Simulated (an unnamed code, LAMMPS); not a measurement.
## Glassy 62P2O5-14Al2O3-24BaO (mol %) (160 atoms): a reference run and its variants

Density of this cell: 2.87 g/cm³. The cell holds 160 atoms: 36 P, 8 Al, 7 Ba and 109 O. Its edges and angles: a = 13.273 Å, b = 13.273 Å, c = 13.273 Å, α = 90.0°, β = 90.0°, γ = 90.0°. 160 atoms (36 P, 8 Al, 7 Ba, 109 O) placed at random at 2.92 g/cm³, melted at 4000 K for 10 ps at fixed volume with the Morse and Coulomb pair potential with partial charges (Pedone, Malavasi, Menziani, Cormack and Segre, J. Phys. Chem. B 110, 11780 (2006)). Quenched from 4000 K to 300 K at 300 K/ps and fixed volume, held 10 ps at zero pressure.

Geometry: as built.

Reference run: Kohn-Sham DFT, PBE, PAW (set soft_2), plane waves (unnamed code), cutoff 420 eV, Γ point, fixed occupations.

```
r.m.s. force component                           : 1.569 eV/Å
pressure                                         : 2.898 GPa
gap (highest filled to lowest empty level) : 0.9578 eV
SCF cycles                                       : 11
time                                             : 47 s on 8 threads of Arm Neoverse V2, shared host
```

Q: Estimate how much each variant changes the results, and its time and memory.
- support functions low
- functional LDA
- rPW86 exchange with PBE correlation+rVV10
- functional r2SCAN (500 eV)
- cutoff 200 eV
- own harder PAW set (930 eV)
- k-mesh 2×2×2
- cutoff 350 eV
- scf.mixing.algorithm = "msr1" and scf.mixing.beta = 0.3

Each row is set against the plane-wave reference (Kohn-Sham DFT, PBE, PAW (set soft_2), plane waves; r.m.s. force component 1.57 eV/Å). Energies are set beside the reference only for runs with its functional, potentials and electron count. The program adds a Pulay correction for the finite basis to its stress, so pressure follows the cutoff otherwise than in a code without one. Times are for 8 threads of Arm Neoverse V2, shared host. The reference's time includes ELF and grids, which some other runs skip.

```csv
run,"Δ force, r.m.s. (meV/Å)",share of r.m.s. force (%),Δ energy (meV/atom),Δ pressure (GPa),Δ gap (eV),cycles,time,host memory (GiB)
reference,-,-,-,-,-,11,47 s,3.8
support functions low,1.14,0.0726,-5.38,0.0274,-0.0016,13,1.9 min,4.6
functional LDA,237,15.1,-,-6.83,0.0205,12,43 s,3.6
rPW86 exchange with PBE correlation+rVV10,132,8.39,-,0.0661,0.0585,12,56 s,4.4
functional r2SCAN (500 eV),245,15.6,-,-4.88,0.545,11,85 s,7.4
cutoff 200 eV,520,33.1,4665,-0.741,-0.173,12,19 s,1.7
own harder PAW set (930 eV),7.95,0.507,-,-0.0183,-0.0032,14,2.4 min,11
k-mesh 2×2×2,1.18,0.0754,-0.0738,0.0018,0.0012,11,6.9 min,11
cutoff 350 eV,7.53,0.480,60.5,-0.0881,-0.0054,11,31 s,3.0
scf.mixing.algorithm = "msr1" and scf.mixing.beta = 0.3,0.005,3.0e-4,0,0,-1.0e-4,11,37 s,3.8
```

Among the changes of functional, dispersion, potentials or spin set against this reference, functional r2SCAN (500 eV) moves the forces most, by 245 meV/Å r.m.s. (16 %). Among numerical settings the force difference runs from 0.005 meV/Å (scf.mixing.algorithm = "msr1" and scf.mixing.beta = 0.3) to 520 meV/Å (cutoff 200 eV). At 160 atoms the run with support functions low takes roughly 2.5 times the time of plane waves (whose run also made extra analyses, so the like-for-like ratio is larger), in 13 SCF cycles against 11. Differences between support functions and plane waves include what basis error the plane-wave run still has. 

[Logs are printed without paths, hosts, clocks, repeated set-up lines and the standing remarks that a program may print on its own settings, such as how far it seeks lower states.]

[Hosts, paths, dates, database ids (printed as entryN), source tags and the programs' standing remarks are cut or masked in the printed files.]
